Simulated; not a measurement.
# H_O (0) in a 96-atom cell of TiO2 (Pbcn), part 2 of 2

How does the lattice of TiO2 (Pbcn) respond to H_O at charge 0, and which states lie at the filling edge? The model is a cell of 96 host atoms with 1 O taken out and 1 H put in.

Plane-wave PAW DFT, r2SCAN; relaxation and single points of a defect supercell.

So far: Set-up; Relaxation, r2SCAN.

## Step 2: Relaxation, r2SCAN (continued)

Level of this step: plane-wave PAW DFT, r2SCAN; relaxation of all atoms of a defect supercell; PAW set soft_1.

The steps of the relaxation:

```csv
step,energy less that of the first step (eV),largest force component (eV/Å)
1,0.0000,1.8125
2,-1.5137,0.7756
3,-1.9185,0.3133
4,-1.9372,0.3227
5,-1.9665,0.0769
6,-1.9682,0.0735
7,-1.9686,0.1037
8,-1.9723,0.0233
9,-1.9725,0.0146
```

The atoms that moved most (Å, from the sites as typed, ahead of the random displacement, the mean shift of all atoms taken out):

```csv
atom,dx,dy,dz,length
Ti39,-0.111,0.130,0.067,0.184
Ti76,0.049,-0.036,-0.043,0.075
Ti62,0.045,-0.031,0.037,0.066
Ti38,-0.024,0.041,-0.026,0.054
O94,-0.037,-0.010,-0.036,0.053
Ti37,0.018,0.009,0.048,0.052
Ti61,0.024,-0.011,0.028,0.039
O19,-0.016,0.014,-0.030,0.036
```

The largest force component ends at 0.0146 eV/Å, within the tolerance of 0.02 eV/Å. The energy fell by 1.97 eV, counted from the randomly displaced start.

Neighbours of H47 at the end:

```csv
atom,distance (Å)
Ti76,2.000
Ti39,2.041
Ti62,2.175
O54,2.567
O94,2.605
O41,2.723
O19,2.754
O17,2.760
O7,2.770
O84,2.779
O36,2.788
```

## Step 3: Single point on the relaxed structure

Defect states can disperse in a cell of this size, so the energy is taken again at a 2×2×2 shifted mesh, on the relaxed structure. This run also reports how far each state near the gap is spread, and the spin density at the nuclei.

The sampling is now a 2×2×2 shifted mesh.

q0_M1.point/input.yaml

```yaml
crystal:
  checkpoint: "../q0_M1.relax.run"
  host: checkpoint
basis:
  ecutwfc: 500
  xc_grid: 2
hamiltonian:
  xc: r2scan
  pseudopotentials: { kind: paw, paw: { folder: soft_1 } }
kpoints:
  mp_grid: { grid: [2, 2, 2], shift: [0.5, 0.5, 0.5] }
magnetization:
  spin_polarized: true
  initial_magnetization: 1
  spin_locking: { lock_magnetization: hard }
scf:
  occupations: { method: fermi_dirac, width: 0.01 }
  max_iter: 80
output:
  forces: true
  eigenvalues: true
  charged_corrections:
    epsilon: [8.12, 6.56, 7.66]
    static_epsilon: [96.87, 32.6, 88.33]
    defect_position: [0.385565, 0.559081, 0.540417]
  eigenstates: { localisation: true }
  populations: true
  efg: {}
checkpoint:
  read: "../q0_M1.relax.run"
  write: "../q0_M1.point.run"
  compress: false
  write_wavefunctions: false
  write_every: 100000
```

Started as:

```sh
$ dft run input.yaml --threads 4 --pin off --max-ram 15073MiB --backend cpu --events-out ev --progress --plain --runs-dir out
```

Numbers of over 12 decimals in the logs are rounded to 6 here.

Log:

```text
[...]
crystal.checkpoint: the structure is that of <dir>, a `relax` run, at its step 9: its result, under r2scan at a charge of 0 e; 96 atoms read, 0 with a starting moment; crystal.structure_sha256 for this input is
[...]
Crystal: 96 atoms, lattice volume = 981.528 Å³
Basis set: ecut = 500 eV, 24899 PW (Γ), exchange–correlation on 144×162×144 points (8 copies of the dense FFT grid, shifted against one another)
Bands: 478, of which v1, the nominal top of the filled ones, is band 382 counted from 1 (381 counted from 0)
Symmetry: 1 space group operations
[...]
k-points: 4 of 8 (time reversal used)
[...]
Stability of the state it starts from, as read at its close in the collinear treatment: not read, because the mixer in use, unlike msr1, does not test its closes by its own steps (another_mixer); its run was given moments
Starting moments: Σ|m| = 1 μB on 96 of 96 sites; this step starts from the density that it was given
[...]
SCF iter  13: F=-116127.008192 eV  HF=-116127.008192 eV  |F-HF|=6.82e-9  |Δ(HF+E_count)|=   1.36e-8  Δρ=9.99e-7 (↑9.99e-7 ↓8.49e-7)  dr2=2.07e-8  dr2_τ=4.90e-10  dr2_m=6.09e-10  M=1.000 μB ∫|m|=1.298 μB  ethr=6.73e-12  ⟨swp⟩=2.5  Hψ=8316  notcnv=0
SCF 1 converged in 13 iterations: F = -116127.008192 eV  dr2 = 2.07e-8
[...]
this state was not tested for a lower state beside it, because the mixer in use, unlike msr1, does not test its closes by its own steps (another_mixer; see scf.mixing.algorithm and scf.lower_state_search)
SCF converged after 13 iterations
Magnetization: 1.0000 μB (382.0000 up, 381.0000 down)
Absolute magnetization: 1.2963 μB (∫|ρ↑−ρ↓|, with the PAW one-centre terms)
[...]
Per-site moments (μB) at R_I (Å): [(0.014099, 0.769963), (0.012265, 0.766138), (0.00367094, 0.770489), [... 93 left out ...]
Free energy (F): -116127.008192 eV
[...]
Internal energy: -116127.007752 eV  (E = F + TS)
E sigma→0 (E₀):  -116127.007972 eV
Entropy (-TS):   -0.000440 eV (-0.005 meV/atom)
Fermi energy:    11.568867 (↑ 11.568955, ↓ 10.040345) eV
[...]
--- Forces (eV/Å), atoms counted from 1 ---
  atom   1  Ti    -0.02440909     0.01293033    -0.01811163
  atom   2  Ti     0.01929541     0.02175041     0.01578828
  [... 4 atoms left out ...]
  atom   7  O      0.02653627     0.01843569     0.00542051
  [... 9 atoms left out ...]
  atom  17  O     -0.00117182     0.00466107     0.01108692
  [... 1 atom left out ...]
  atom  19  O     -0.00120223    -0.00529753    -0.00765280
  [... 19 atoms left out ...]
  atom  39  Ti     0.01758190    -0.00160831    -0.00109925
  [... 1 atom left out ...]
  atom  41  O     -0.00738600     0.00668015     0.00701883
  [... 5 atoms left out ...]
  atom  47  H      0.00754744    -0.01269939    -0.00651989
  [... 6 atoms left out ...]
  atom  54  O     -0.01936705     0.01283418     0.05273143
  [... 7 atoms left out ...]
  atom  62  Ti     0.00776889    -0.01650696    -0.01434746
  [... 13 atoms left out ...]
  atom  76  Ti    -0.03645304     0.06603473    -0.00526354
  [... 17 atoms left out ...]
  atom  94  O     -0.00499214    -0.01699103    -0.01988344
  [... 2 atoms left out ...]
  max |Σ_I F_I| component: 1.50e-3 eV/Å
--- PAW observables at the nuclei: V_zz in 10²¹ V/m², potentials from the cell's mean, atoms counted from 1 ---
  [... 12 lines on atoms farther from the defect left out ...]
  atom   7  O  V_zz =    -3.183329   η = 0.3118   by run symmetry: allowed
            electrostatic potential = -625.008043 V   contact ρ = 2156.082284 e/Å³   contact ρ_s (e/Å³): all electrons -0.009818, valence -0.015521
  [... 18 lines on atoms farther from the defect left out ...]
  atom  17  O  V_zz =    -2.956350   η = 0.7037   by run symmetry: allowed
[...]
atom  19  O  V_zz =    -2.824906   η = 0.5807   by run symmetry: allowed
[...]
atom  39  Ti V_zz =    +5.534155   η = 0.4533   by run symmetry: allowed
[...]
atom  41  O  V_zz =    -2.323473   η = 0.7234   by run symmetry: allowed
[...]
atom  47  H  V_zz =    -0.478338   η = 0.9753   by run symmetry: allowed
[...]
atom  54  O  V_zz =    -3.385945   η = 0.6648   by run symmetry: allowed
[...]
atom  62  Ti V_zz =    +4.779431   η = 0.1192   by run symmetry: allowed
[...]
atom  76  Ti V_zz =    +3.114631   η = 0.3933   by run symmetry: allowed
[...]
atom  94  O  V_zz =    -2.948281   η = 0.5442   by run symmetry: allowed
[...]
--- Band table (eV; the first three rows and the last of 8) ---
[...]
[... further k-points left out ...]
--- Löwdin populations: 96 sites ---
  site symbol       q [e]    m [muB]
     0     Ti     10.5172     0.0215
     1     Ti     10.5086     0.0192
  [... 4 atoms left out ...]
     6      O      6.7152    -0.0038
  [... 9 atoms left out ...]
    16      O      6.7164    -0.0025
  [... 1 atom left out ...]
    18      O      6.7116    -0.0028
  [... 19 atoms left out ...]
    38     Ti     10.5750     0.2348
  [... 1 atom left out ...]
    40      O      6.7102    -0.0052
  [... 5 atoms left out ...]
    46      H      1.3877    -0.0086
  [... 6 atoms left out ...]
    53      O      6.7162    -0.0021
  [... 7 atoms left out ...]
    61     Ti     10.5540     0.0441
  [... 13 atoms left out ...]
    75     Ti     10.5900     0.2752
  [... 17 atoms left out ...]
    93      O      6.7199    -0.0019
  [... 2 atoms left out ...]
  spilling = 0.003214 (of n_electrons = 763.000000)
```

Wall time 11 min (4 threads of Arm Neoverse V2, shared host); peak memory 11 GiB; 45 min of CPU time.

In the SCF lines HF is the Harris–Foulkes energy and dr2 the Hartree energy of the density residual, in eV; the loop may stop once dr2 is under the threshold and the program's other checks hold. Hψ counts applications of the Hamiltonian.

Under r2SCAN at a 2×2×2 shifted mesh the largest force component on this structure is 0.07 eV/Å.

From eigenstates.tsv, first k-point; energies on the run's zero. The participation number counts the atoms that a state is spread over, of 96; bands count from 0.

```csv
spin,band,energy (eV),occupation,participation,largest share on,share
down,375,8.257,1.00,49.7,O9,0.04
down,376,8.275,1.00,48.3,O33,0.06
down,377,8.288,1.00,50.8,O6,0.05
down,378,8.298,1.00,41.8,O30,0.06
down,379,8.363,1.00,28.8,H47,0.12
down,380,8.385,1.00,59.2,H47,0.04
down,381,11.669,0.00,31.4,Ti63,0.07
down,382,11.686,0.00,30.5,Ti16,0.06
down,383,11.710,0.00,31.5,Ti26,0.07
down,384,11.725,0.00,33.0,Ti37,0.08
down,385,11.747,0.00,36.0,Ti3,0.07
up,376,8.277,1.00,47.2,O33,0.05
up,377,8.290,1.00,51.7,O6,0.04
up,378,8.302,1.00,42.7,O30,0.06
up,379,8.360,1.00,28.8,H47,0.11
up,380,8.388,1.00,61.9,O32,0.03
up,381,11.497,1.00,13.0,Ti76,0.19
up,382,11.643,0.00,30.2,Ti39,0.09
up,383,11.662,0.00,36.5,Ti52,0.05
up,384,11.675,0.00,36.9,Ti87,0.05
up,385,11.689,0.00,41.4,Ti13,0.04
up,386,11.721,0.00,36.0,Ti87,0.07
```

Under r2SCAN at the first k-point of a 2×2×2 shifted mesh, the highest filled state is spin up, spread over 13 of 96 atoms, and the lowest empty one, 0.15 eV above it, is spin up, spread over 30 of 96 atoms.

Valence electrons by atom (Löwdin), nearest atoms first, with the excess over far atoms of the same element, which can also hold differences between inequivalent host sites (the log counts sites from 0):

```csv
atom,distance from the centre (Å),electrons,excess
H47,0.03,1.388,-
Ti76,2.01,10.590,0.082
Ti39,2.05,10.575,0.067
Ti62,2.16,10.554,0.046
O54,2.56,6.716,0.007
O94,2.61,6.720,0.011
O17,2.73,6.716,0.007
O19,2.74,6.712,0.003
```

The largest moments in the atoms' spheres: Ti76 0.18, Ti39 0.15, Ti75 0.04, Ti38 0.04, Ti27 0.03, Ti62 0.03 μB.

Isotropic hyperfine couplings from the contact spin densities (Fermi contact term with core polarisation, no dipolar part), the largest:

```csv
atom,isotope,distance from the centre (Å),contact spin density (e/Å³),A (MHz)
H47,1H,0.03,-0.0295,-19.5
Ti76,47Ti,2.01,-0.278,10.4
Ti39,47Ti,2.05,-0.173,6.5
O84,17O,2.80,-0.0268,2.4
Ti38,47Ti,5.35,-0.0520,1.9
O33,17O,2.85,-0.0212,1.9
Ti62,47Ti,2.16,-0.0486,1.8
O45,17O,2.85,-0.0182,1.6
O36,17O,2.80,-0.0177,1.6
O68,17O,3.96,0.0171,-1.5
```

From the caveats of place-levels on the r2SCAN run of this state at a 2×2×2 shifted mesh, each cut to its opening words:

- charge 0 (1 μB): flagged: stability check not made

## Step 4: Results

```
charge                                                                 : 0
total moment                                                           : 1.00 μB, locked in the input
energy gained in the first finished relaxation of this state as set up : 1.97 eV, from the randomly displaced start
largest displacement from the ideal sites                              : 0.18 Å
neighbours of H47                                                      : Ti 2.00, Ti 2.04, Ti 2.17, O 2.57, O 2.61, O 2.72, O 2.75, O 2.76, O 2.77, O 2.78 Å
move of H47 off its site                                               : 0.03 Å
highest filled state at the first k-point                              : spin up, spread over 13 of 96 atoms
lowest empty state at the first k-point                                : 0.15 eV above it, spin up, spread over 30 of 96 atoms
largest moment in an atom's sphere                                     : 0.18 μB on Ti76
largest contact hyperfine coupling                                     : -19.5 MHz (1H, H47)
```

At charge 0 the cell relaxes by 1.97 eV from its start (a figure that depends in part on that start) in its first finished relaxation; after the last one (r2SCAN) atoms stand up to 0.18 Å from the ideal sites; at the first k-point the highest filled state is spread over 13 of 96 atoms and the lowest empty one lies 0.15 eV above it. place-levels (r2SCAN) holds charge 0 at 1 μB, and puts (+1/0) at 3.05 eV (no change of the lowest state) and (0/−1) at 3.02 eV (no change of the lowest state) above the valence top, with a gap of 3.05 eV. The energy fell by 1.973 eV from the randomly displaced start; against the sites as typed, Ti39 ends farthest off, by 0.18 Å, once the mean shift is taken out. What this leaves open: r2SCAN makes the gap too small and tends to spread out bound carriers.

[Logs are printed without paths, hosts, clocks, repeated set-up lines and the standing remarks that a program may print on its own settings, such as how far it seeks lower states.]

[Hosts, paths, dates, database ids (printed as entryN), source tags and the programs' standing remarks are cut or masked in the printed files.]

[A defect's name tells the site on which it was built; relaxed atoms can leave that site.]

[For some hosts the program warned that the k-mesh of the response run may be too coarse for force constants and the static dielectric constant; such warnings are not shown here.]
